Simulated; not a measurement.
# H_N (+1) in a 54-atom cell of GaN (F-43m)

How does the lattice of GaN (F-43m) respond to H_N at charge +1, and which states lie at the filling edge? The model is a cell of 54 host atoms with 1 N taken out and 1 H put in.

Program: an electronic-structure code. Level of theory: plane-wave PAW DFT, PBE; relaxation and single points of a defect supercell at fixed charge in a uniform background. Results are calculated unless marked as measured.

## Step 1: Starting point

The cell holds 54 atoms: 27 Ga, 26 N and 1 H. Cell: a = 9.650 Å, b = 9.650 Å, c = 9.650 Å, α = 60.0°, β = 60.0°, γ = 60.0°. It derives from GaN (space group F-43m). Nearest the centre at fractional (0.417, 0.417, 0.417): H28 at 0.00 Å, Ga33 at 1.97 Å, Ga45 at 1.97 Å, Ga29 at 1.97 Å, Ga27 at 1.97 Å, N46 at 3.22 Å, N34 at 3.22 Å, N40 at 3.22 Å. The cell carries charge +1.

Structure file:

```xyz
54
Lattice="0.0000 6.8233 6.8233 6.8233 0.0000 6.8233 6.8233 6.8233 0.0000" Properties=species:S:1:pos:R:3 pbc="T T T"
Ga    0.0000    0.0000    0.0000
N     1.1372    1.1372    1.1372
Ga    2.2744    2.2744    0.0000
N     3.4116    3.4116    1.1372
Ga    4.5488    4.5488    0.0000
N     5.6861    5.6861    1.1372
Ga    2.2744    0.0000    2.2744
N     3.4116    1.1372    3.4116
Ga    4.5488    2.2744    2.2744
N     5.6861    3.4116    3.4116
Ga    6.8233    4.5488    2.2744
N     7.9605    5.6861    3.4116
Ga    4.5488    0.0000    4.5488
N     5.6861    1.1372    5.6861
Ga    6.8233    2.2744    4.5488
N     7.9605    3.4116    5.6861
Ga    9.0977    4.5488    4.5488
N    10.2349    5.6861    5.6861
Ga    0.0000    2.2744    2.2744
N     1.1372    3.4116    3.4116
Ga    2.2744    4.5488    2.2744
N     3.4116    5.6861    3.4116
Ga    4.5488    6.8233    2.2744
N     5.6861    7.9605    3.4116
Ga    2.2744    2.2744    4.5488
N     3.4116    3.4116    5.6861
Ga    4.5488    4.5488    4.5488
H     5.6861    5.6861    5.6861
Ga    6.8233    6.8233    4.5488
N     7.9605    7.9605    5.6861
Ga    4.5488    2.2744    6.8233
N     5.6861    3.4116    7.9605
Ga    6.8233    4.5488    6.8233
N     7.9605    5.6861    7.9605
Ga    9.0977    6.8233    6.8233
N    10.2349    7.9605    7.9605
Ga    0.0000    4.5488    4.5488
N     1.1372    5.6861    5.6861
Ga    2.2744    6.8233    4.5488
N     3.4116    7.9605    5.6861
Ga    4.5488    9.0977    4.5488
N     5.6861   10.2349    5.6861
Ga    2.2744    4.5488    6.8233
N     3.4116    5.6861    7.9605
Ga    4.5488    6.8233    6.8233
N     5.6861    7.9605    7.9605
Ga    6.8233    9.0977    6.8233
N     7.9605   10.2349    7.9605
Ga    4.5488    4.5488    9.0977
N     5.6861    5.6861   10.2349
Ga    6.8233    6.8233    9.0977
N     7.9605    7.9605   10.2349
Ga    9.0977    9.0977    9.0977
N    10.2349   10.2349   10.2349
```

Known beforehand: the electronic dielectric constant, 6.00, and the static one, 10.56, computed on the host (DFPT, PBEsol, on the r2SCAN cell), and a cell off the functional's own equilibrium shifts the ionic part.

The cell's shortest repeat is 9.6 Å.

Spin is on, and the cell's moment is fixed at 1 μB.

## Step 2: Relaxation, PBE

Each atom starts 0.05 Å or so off its site in a random direction: a symmetric start keeps its symmetry, and would miss off-centre moves and Jahn–Teller distortions. Forces are taken at the zone centre alone. The cell holds 1 electron fewer than the neutral one, with a uniform background that keeps it neutral on the whole. The electron count is odd, so at least one spin is unpaired; this run locks the moment at 1 μB.

qp1_M1.relax_smeared/input.yaml

```yaml
crystal:
  lattice:
    - [0.0, 2.27442012, 2.27442012]
    - [2.27442012, 0.0, 2.27442012]
    - [2.27442012, 2.27442012, 0.0]
  atoms:
    - { symbol: Ga, position: [0.0, 0.0, 0.0] }
    - { symbol: "N", position: [0.25, 0.25, 0.25] }
  supercell: [3, 3, 3]
  defects: [{ substitution: { at: 27, symbol: H } }]
total_charge: 1
basis:
  ecutwfc: 420
  xc_grid: 2
hamiltonian:
  xc: pbe
  pseudopotentials: { kind: paw, paw: { folder: soft_1 } }
kpoints:
  mp_grid: { grid: [1, 1, 1] }
magnetization:
  spin_polarized: true
  initial_magnetization: 1
  spin_locking: { lock_magnetization: hard }
scf:
  occupations: { method: fermi_dirac, width: 0.01 }
  max_iter: 100
output:
  forces: true
  charged_corrections: { epsilon: 6.0, static_epsilon: 10.56 }
relax:
  f_tol: 0.01
  max_steps: 80
  random_displacement: { amplitude: 0.05, seed: 7824 }
checkpoint:
  write: "../qp1_M1.relax_smeared.run"
  compress: false
  write_wavefunctions: true
  write_every: 100000
```

Started as:

```console
> dft run input.yaml --threads 4 --pin off --max-ram 7536MiB --backend cpu --events-out ev --progress --plain --runs-dir out
```

Numbers of over 12 decimals in the logs are rounded to 6 here.

What it wrote:

```text
[... repeated set-up lines and file paths are left out, and long positions are rounded to six places ...]
Engine: dft, aarch64-unknown-linux-gnu
Pseudopotentials: kind: paw
Pseudopotential: Ga, paw, valence charge 13, recommended cutoff 420 eV (normal), soft_1/Ga.paw
Pseudopotential: N, paw, valence charge 5, recommended cutoff 420 eV (normal), soft_1/N.paw
Pseudopotential: H, paw, valence charge 1, recommended cutoff 420 eV (normal), soft_1/H.paw
Functional definition: PBE
  parameter kappa = 0.804
  parameter beta = 0.066725
  exchange = pbe_x(kappa = kappa, mu = beta*pi^2/3)
  correlation = pbe_c(beta = beta)
Crystal: 54 atoms, lattice volume = 635.339 Å³
Basis set: ecut = 420 eV, 12387 PW (Γ), exchange–correlation on 144×144×144 points (8 copies of the dense FFT grid, shifted against one another)
Bands: 295, of which v1, the nominal top of the filled ones, is band 241 counted from 1 (240 counted from 0)
Symmetry: 1 space group operations
k-points: 1
Non-local potential: Ga, projectors of the file, l = 0: 2, l = 1: 2, l = 2: 3, l = 3: 1
Non-local potential: N, projectors of the file, l = 0: 2, l = 1: 2, l = 2: 1
Non-local potential: H, projectors of the file, l = 0: 2, l = 1: 1
PAW form: soft (Blöchl's): semilocal exchange-correlation on the pseudo side does not see the compensation charge
PAW one-centre angular grid: Ga, 590 points (default); XC on 64 Gauss nodes
PAW one-centre angular grid: N, 110 points (default); XC on 64 Gauss nodes
PAW one-centre angular grid: H, 110 points (default); XC on 64 Gauss nodes
Initial density: superposition of atomic densities (chi_scale 0.1, normalization cell, long waves kept (reshape's long-wave potential 0.23 eV rms))
Starting moments: Σ|m| = 1 μB on 54 of 54 sites
Initial wavefunctions: pseudopotential atomic-orbital guess
Functional: x = pbe(κ = 0.804, μ = 0.219515), c = pbe(β = 0.066725)
SCF iter   1: F=—  HF=-112185.135616 eV  |F-HF|=—  |Δ(HF+E_count)|=         —  Δρ=5.95e-2 (↑5.68e-2 ↓5.95e-2)  dr2=7.42e1  dr2_m=2.84e-2  M=1.000 μB ∫|m|=1.066 μB  β_m=0.30  ethr=3.10e-3  ⟨swp⟩=6.0  Hψ=1938  notcnv=0  defer=4
preconditioner: auto → Resta (q_TF=auto, 2.605 Å⁻¹)  ε∞=4.8  [insulator: Δε(μ)=0.616 eV  Ē_g=16.607 eV  σ=0.010 eV  W_gap=1.00  n_scr=180 (ndim 8)  ℏωp=32.3 eV  f_vac=0.000  D(μ)=0.00/eV (n_scr^D=0)  ε∞_Penn≈4.8]
spin=Collinear: Resta preconditioning applied to the charge; magnetization (m = ρ↑ − ρ↓) channel mixes plain (no charge-response kernel on spin).
SCF iter   2: F=—  HF=-112170.288746 eV  |F-HF|=—  |Δ(HF+E_count)|=    1.48e1  Δρ=3.60e-2 (↑3.37e-2 ↓3.60e-2)  dr2=2.31e1  dr2_m=1.45e-2  M=1.000 μB ∫|m|=1.075 μB  β_m=0.48  ethr=3.10e-3  ⟨swp⟩=2.0  Hψ=807  notcnv=0  defer=101
SCF iter   3: F=—  HF=-112164.425196 eV  |F-HF|=—  |Δ(HF+E_count)|=    5.86e0  Δρ=1.16e-2 (↑1.09e-2 ↓1.16e-2)  dr2=2.02e0  dr2_m=1.51e-3  M=1.000 μB ∫|m|=1.100 μB  β_m=0.69  ethr=3.10e-3  ⟨swp⟩=3.0  Hψ=881  notcnv=0  defer=101
SCF iter   4: F=—  HF=-112164.095862 eV  |F-HF|=—  |Δ(HF+E_count)|=   3.29e-1  Δρ=1.92e-3 (↑1.92e-3 ↓1.89e-3)  dr2=9.78e-2  dr2_m=6.40e-5  M=1.000 μB ∫|m|=1.129 μB  β_m=0.72  ethr=4.20e-4  ⟨swp⟩=4.0  Hψ=1090  notcnv=0  defer=95
SCF iter   5: F=—  HF=-112164.122014 eV  |F-HF|=—  |Δ(HF+E_count)|=   2.62e-2  Δρ=1.55e-3 (↑1.54e-3 ↓1.55e-3)  dr2=3.36e-2  dr2_m=1.65e-5  M=1.000 μB ∫|m|=1.132 μB  β_m=0.78  ethr=2.03e-5  ⟨swp⟩=2.5  Hψ=994  notcnv=0  defer=95
SCF iter   6: F=—  HF=-112164.134576 eV  |F-HF|=—  |Δ(HF+E_count)|=   1.26e-2  Δρ=5.44e-4 (↑5.34e-4 ↓5.44e-4)  dr2=6.17e-3  dr2_m=7.05e-6  M=1.000 μB ∫|m|=1.133 μB  β_m=0.85  ethr=6.99e-6  ⟨swp⟩=2.5  Hψ=948  notcnv=0  defer=95
SCF iter   7: F=—  HF=-112164.138140 eV  |F-HF|=—  |Δ(HF+E_count)|=   3.56e-3  Δρ=1.88e-4 (↑1.83e-4 ↓1.88e-4)  dr2=8.67e-4  dr2_m=1.62e-6  M=1.000 μB ∫|m|=1.133 μB  β_m=0.79  ethr=1.28e-6  ⟨swp⟩=2.0  Hψ=990  notcnv=0  defer=95
SCF iter   8: F=—  HF=-112164.138728 eV  |F-HF|=—  |Δ(HF+E_count)|=   5.88e-4  Δρ=7.39e-5 (↑7.28e-5 ↓7.39e-5)  dr2=1.36e-4  dr2_m=4.97e-7  M=1.000 μB ∫|m|=1.133 μB  β_m=0.73  ethr=1.80e-7  ⟨swp⟩=2.0  Hψ=1071  notcnv=0  defer=95
SCF iter   9: F=—  HF=-112164.138740 eV  |F-HF|=—  |Δ(HF+E_count)|=   1.15e-5  Δρ=2.13e-5 (↑2.02e-5 ↓2.13e-5)  dr2=1.03e-5  dr2_m=9.31e-8  M=1.000 μB ∫|m|=1.133 μB  β_m=0.80  ethr=2.82e-8  ⟨swp⟩=2.0  Hψ=975  notcnv=0  defer=95
SCF iter  10: F=—  HF=-112164.138746 eV  |F-HF|=—  |Δ(HF+E_count)|=   6.36e-6  Δρ=1.08e-5 (↑1.08e-5 ↓1.04e-5)  dr2=2.83e-6  dr2_m=1.14e-8  M=1.000 μB ∫|m|=1.133 μB  β_m=0.69  ethr=5.20e-10  ⟨swp⟩=4.0  Hψ=1601  notcnv=0
SCF iter  11: F=-112164.138746 eV  HF=-112164.138746 eV  |F-HF|=6.20e-8  |Δ(HF+E_count)|=   1.46e-8  Δρ=1.92e-6 (↑1.84e-6 ↓1.92e-6)  dr2=5.67e-8  dr2_m=1.60e-9  M=1.000 μB ∫|m|=1.133 μB  ethr=5.20e-10  ⟨swp⟩=4.0  Hψ=1585  notcnv=0
SCF 1 converged in 11 iterations: F = -112164.138746 eV  dr2 = 5.67e-8
  greatest PAW one-centre occupation: 0.995 electrons in one spin orbital (limit 2), on the Ga atom at site 44 (counted from 0), in its partial waves of l = 2
relax step   1: F+E_penalty+E_count = -112164.13874640 eV  Δ(F+E_penalty+E_count) = +0.000e0 eV  max|allowed force component| = 2.564e0 eV/Å  Δτ_max = 0.0000 Å  (11 SCF iters, dr2 threshold 2.50e-6 eV, accepted)
[... the SCF cycles and remarks between the steps are left out from here to the last step ...]
relax step   2: F+E_penalty+E_count = -112165.95080637 eV  Δ(F+E_penalty+E_count) = -1.812e0 eV  max|allowed force component| = 9.440e-1 eV/Å  Δτ_max = 0.1973 Å  (7 SCF iters, dr2 threshold 1.00e-4 eV, accepted)
relax step   3: F+E_penalty+E_count = -112166.40216926 eV  Δ(F+E_penalty+E_count) = -4.514e-1 eV  max|allowed force component| = 2.120e-1 eV/Å  Δτ_max = 0.2000 Å  (6 SCF iters, dr2 threshold 5.57e-5 eV, accepted)
relax step   4: F+E_penalty+E_count = -112166.44132876 eV  Δ(F+E_penalty+E_count) = -3.916e-2 eV  max|allowed force component| = 5.185e-2 eV/Å  Δτ_max = 0.1923 Å  (7 SCF iters, dr2 threshold 2.81e-6 eV, accepted)
relax step   5: F+E_penalty+E_count = -112166.44253840 eV  Δ(F+E_penalty+E_count) = -1.210e-3 eV  max|allowed force component| = 4.313e-3 eV/Å  Δτ_max = 0.0241 Å  (6 SCF iters, dr2 threshold 1.68e-7 eV, accepted)
iter 1 solved again at ethr=2.82e-11 eV; its pass at ethr=3.10e-3 eV (dr2=1.36e-7 eV) is discarded
SCF iter   1: F=—  HF=-112166.442538 eV  |F-HF|=—  |Δ(HF+E_count)|=         —  Δρ=2.34e-6 (↑2.34e-6 ↓2.31e-6)  dr2=1.37e-7  dr2_m=6.14e-11  M=1.000 μB ∫|m|=1.138 μB  β_m=0.30  ethr=2.82e-11  ⟨swp⟩=1.0  Hψ=1642  notcnv=0  defer=98
SCF iter   2: F=-112166.442538 eV  HF=-112166.442538 eV  |F-HF|=7.35e-9  |Δ(HF+E_count)|=   1.24e-8  Δρ=1.36e-6 (↑1.36e-6 ↓1.34e-6)  dr2=5.39e-8  dr2_m=3.06e-11  M=1.000 μB ∫|m|=1.138 μB  ethr=2.08e-11  ⟨swp⟩=2.0  Hψ=1691  notcnv=0
SCF 6 converged in 2 iterations: F = -112166.442538 eV  dr2 = 5.39e-8
relax step   6: F+E_penalty+E_count = -112166.44253845 eV  Δ(F+E_penalty+E_count) = -5.853e-8 eV  max|allowed force component| = 4.327e-3 eV/Å  Δτ_max = 0.0000 Å  (2 SCF iters, accepted)
NSCF: frozen V_eff on 1 k-points
the band table was solved once a step of the walk had ended and its energy, with any forces and stress, was formed, with the checks that follow a solve (2215 applications of the Hamiltonian). They found nothing against the state; [...]
SCF converged after 2 iterations
Magnetization: 1.0000 μB (241.0000 up, 240.0000 down)
Absolute magnetization: 1.0670 μB (∫|ρ↑−ρ↓|, with the PAW one-centre terms)
Spin contamination: 0.0003 ħ² per cell (⟨S²⟩ above its minimum at these occupations)
Per-site moments (μB) at R_I (Å): [(0.00455046, 0.811320), (0.015238, 0.809420), (0.00273059, 0.809387), [... 51 left out ...]
Free energy (F): -112166.442538 eV
Harris-Foulkes:  -112166.442538 eV  (|F-HF|=7.35e-9)
Internal energy: -112166.442538 eV  (E = F + TS)
E sigma→0 (E₀):  -112166.442538 eV
Fermi energy:    10.887656 (↑ 11.593442, ↓ 10.076646) eV
--- Per-component energies (eV) ---
  E_band       = -377.299520
  E_kinetic    = 6367.870650
  E_local      = -39347.732801  (includes V_loc(G=0)·N_el)
  E_nonlocal   = -1514.429993
  E_hartree    = 24660.059307
  E_xc         = -3233.395007
  E_vxc        = -3446.892468  (∫ρ·V_xc dr)
  E_paw        = -57236.723500  (= ΣΔE_a)
  E_vpaw       = -11756.249533  (= ΣTr[D̂ρ^β])
  E_aug_tail   = 0.018229  (compensation charges beyond the density's cutoff)
  E_ewald      = -41862.109424
  E_smearing   = -0.000000  (= −TS)
  E_closure    = -0.000000  (closes the sum)
  E_deformation_potential = 17.365683  (in the stress; not in F)
  Σ components = -112166.442538   (vs F -112166.442538, Δ=0.00e0)
--- Forces (eV/Å), atoms counted from 1 ---
  atom   1  Ga     0.00113402     0.00149351     0.00270986
  atom   2  N     -0.00021077    -0.00112098    -0.00055791
  [... 9 atoms left out ...]
  atom  12  N     -0.00004584     0.00061409    -0.00126640
  [... 3 atoms left out ...]
  atom  16  N      0.00248768    -0.00363881    -0.00234829
  [... 7 atoms left out ...]
  atom  24  N     -0.00121762     0.00149411    -0.00177742
  [... 2 atoms left out ...]
  atom  27  Ga     0.00381207     0.00288954     0.00151427
  atom  28  H     -0.00206586     0.00074267    -0.00096266
  atom  29  Ga    -0.00219048    -0.00432827     0.00181614
  [... 3 atoms left out ...]
  atom  33  Ga    -0.00103991     0.00173260    -0.00335655
  atom  34  N     -0.00000903    -0.00052139     0.00218500
  [... 5 atoms left out ...]
  atom  40  N     -0.00044585     0.00012784    -0.00095346
  [... 4 atoms left out ...]
  atom  45  Ga     0.00224854    -0.00223174    -0.00336399
  [... 9 atoms left out ...]
  max |Σ_I F_I| component: 2.39e-4 eV/Å
--- Charged-cell corrections in eV (Makov–Payne, q = +1.000 e, ε = 10.560) ---
  F (periodic)     = -112166.442538  (uncorrected; the corrections below are reported, never added to it)
  E_corr1          = +0.229067  (monopole, q²α_M/2εL)
  F Makov-Payne    = -112166.213472  (F + E_corr1; no measured alignment; for a localised charge, not one spread in a band: unchecked)
  no potential alignment in this run, which stands beside a crystal: run the host's input off dft write-host-input, and read the two finished runs by dft place-levels (neither reads a slab, a wire or a sheet, whose cell leaves a vacuum)
--- Band table (eV) ---
  k-point 0 ↑: bands = ["-6.5377", "-6.0152", "-6.0151", "-6.0148", [... 287 left out ...] "17.6665", "17.7641", "18.5768", "18.5769"]
  k-point 0 ↓: bands = ["-6.5143", "-6.0005", "-6.0003", "-6.0000", [... 287 left out ...] "17.7322", "17.8223", "18.6199", "18.6200"]
--- Relaxed structure (6 steps of the walk, 6 accepted, 0 SCFs on fresh bases) ---
  F+E_penalty+E_count = -112166.44253845 eV   max|allowed force component| = 4.327e-3 eV/Å
  atoms:
    - { symbol: Ga, position: [-0.000196, -0.000247, -0.000693] }
    - { symbol: N, position: [0.083345, 0.083310, 0.082818] }
    [... 9 atoms left out ...]
    - { symbol: N, position: [0.083147, 0.417476, 0.748550] }
    [... 3 atoms left out ...]
    - { symbol: N, position: [0.083220, 0.749014, 0.416970] }
    [... 7 atoms left out ...]
    - { symbol: N, position: [0.417469, 0.083190, 0.748527] }
    [... 2 atoms left out ...]
    - { symbol: Ga, position: [0.324956, 0.324917, 0.324429] }
    - { symbol: H, position: [0.416657, 0.417135, 0.416312] }
    - { symbol: Ga, position: [0.324969, 0.324992, 0.691752] }
    [... 3 atoms left out ...]
    - { symbol: Ga, position: [0.325048, 0.692139, 0.324506] }
    - { symbol: N, position: [0.417486, 0.749050, 0.416994] }
    [... 5 atoms left out ...]
    - { symbol: N, position: [0.749078, 0.083148, 0.416951] }
    [... 4 atoms left out ...]
    - { symbol: Ga, position: [0.692324, 0.324952, 0.324427] }
    [... 9 atoms left out ...]
```

Elapsed: 68 s, on 4 threads of Arm Neoverse V1, shared host; peak memory 1.5 GiB.

The steps of the relaxation:

```tsv
step	energy less that of the first step (eV)	largest force component (eV/Å)
1	0.0000	2.5643
2	-1.8121	0.9440
3	-2.2634	0.2120
4	-2.3026	0.0518
5	-2.3038	0.0043
6	-2.3038	0.0043
```

The atoms that moved most (Å, from the sites as typed, ahead of the random displacement, the mean shift of all atoms taken out):

```tsv
atom	dx	dy	dz	length
Ga27	-0.116	-0.116	-0.116	0.201
Ga45	-0.116	0.116	0.116	0.201
Ga29	0.116	0.116	-0.116	0.201
Ga33	0.115	-0.115	0.116	0.200
Ga35	0.023	-0.002	-0.002	0.024
Ga11	-0.002	0.002	-0.023	0.024
Ga43	-0.023	0.002	-0.002	0.024
Ga47	-0.002	0.023	-0.002	0.023
```

The largest force component ends at 0.0043 eV/Å, within the tolerance of 0.01 eV/Å. The energy fell by 2.30 eV, counted from the randomly displaced start.

Neighbours of H28 at the end:

```tsv
atom	distance (Å)
Ga33	2.167
Ga29	2.170
Ga45	2.172
Ga27	2.173
N16	3.210
N34	3.210
N32	3.211
N30	3.212
N12	3.212
N46	3.212
N10	3.213
N44	3.214
N24	3.214
N26	3.214
N40	3.215
N22	3.216
```

(Part 1 of 2 ends here.)

[Logs are printed without paths, hosts, clocks, repeated set-up lines and the standing remarks that a program may print on its own settings, such as how far it seeks lower states.]

[Hosts, paths, dates, database ids (printed as entryN), source tags and the programs' standing remarks are cut or masked in the printed files.]

[A defect's name tells the site on which it was built; relaxed atoms can leave that site.]

[For some hosts the program warned that the k-mesh of the response run may be too coarse for force constants and the static dielectric constant; such warnings are not shown here.]
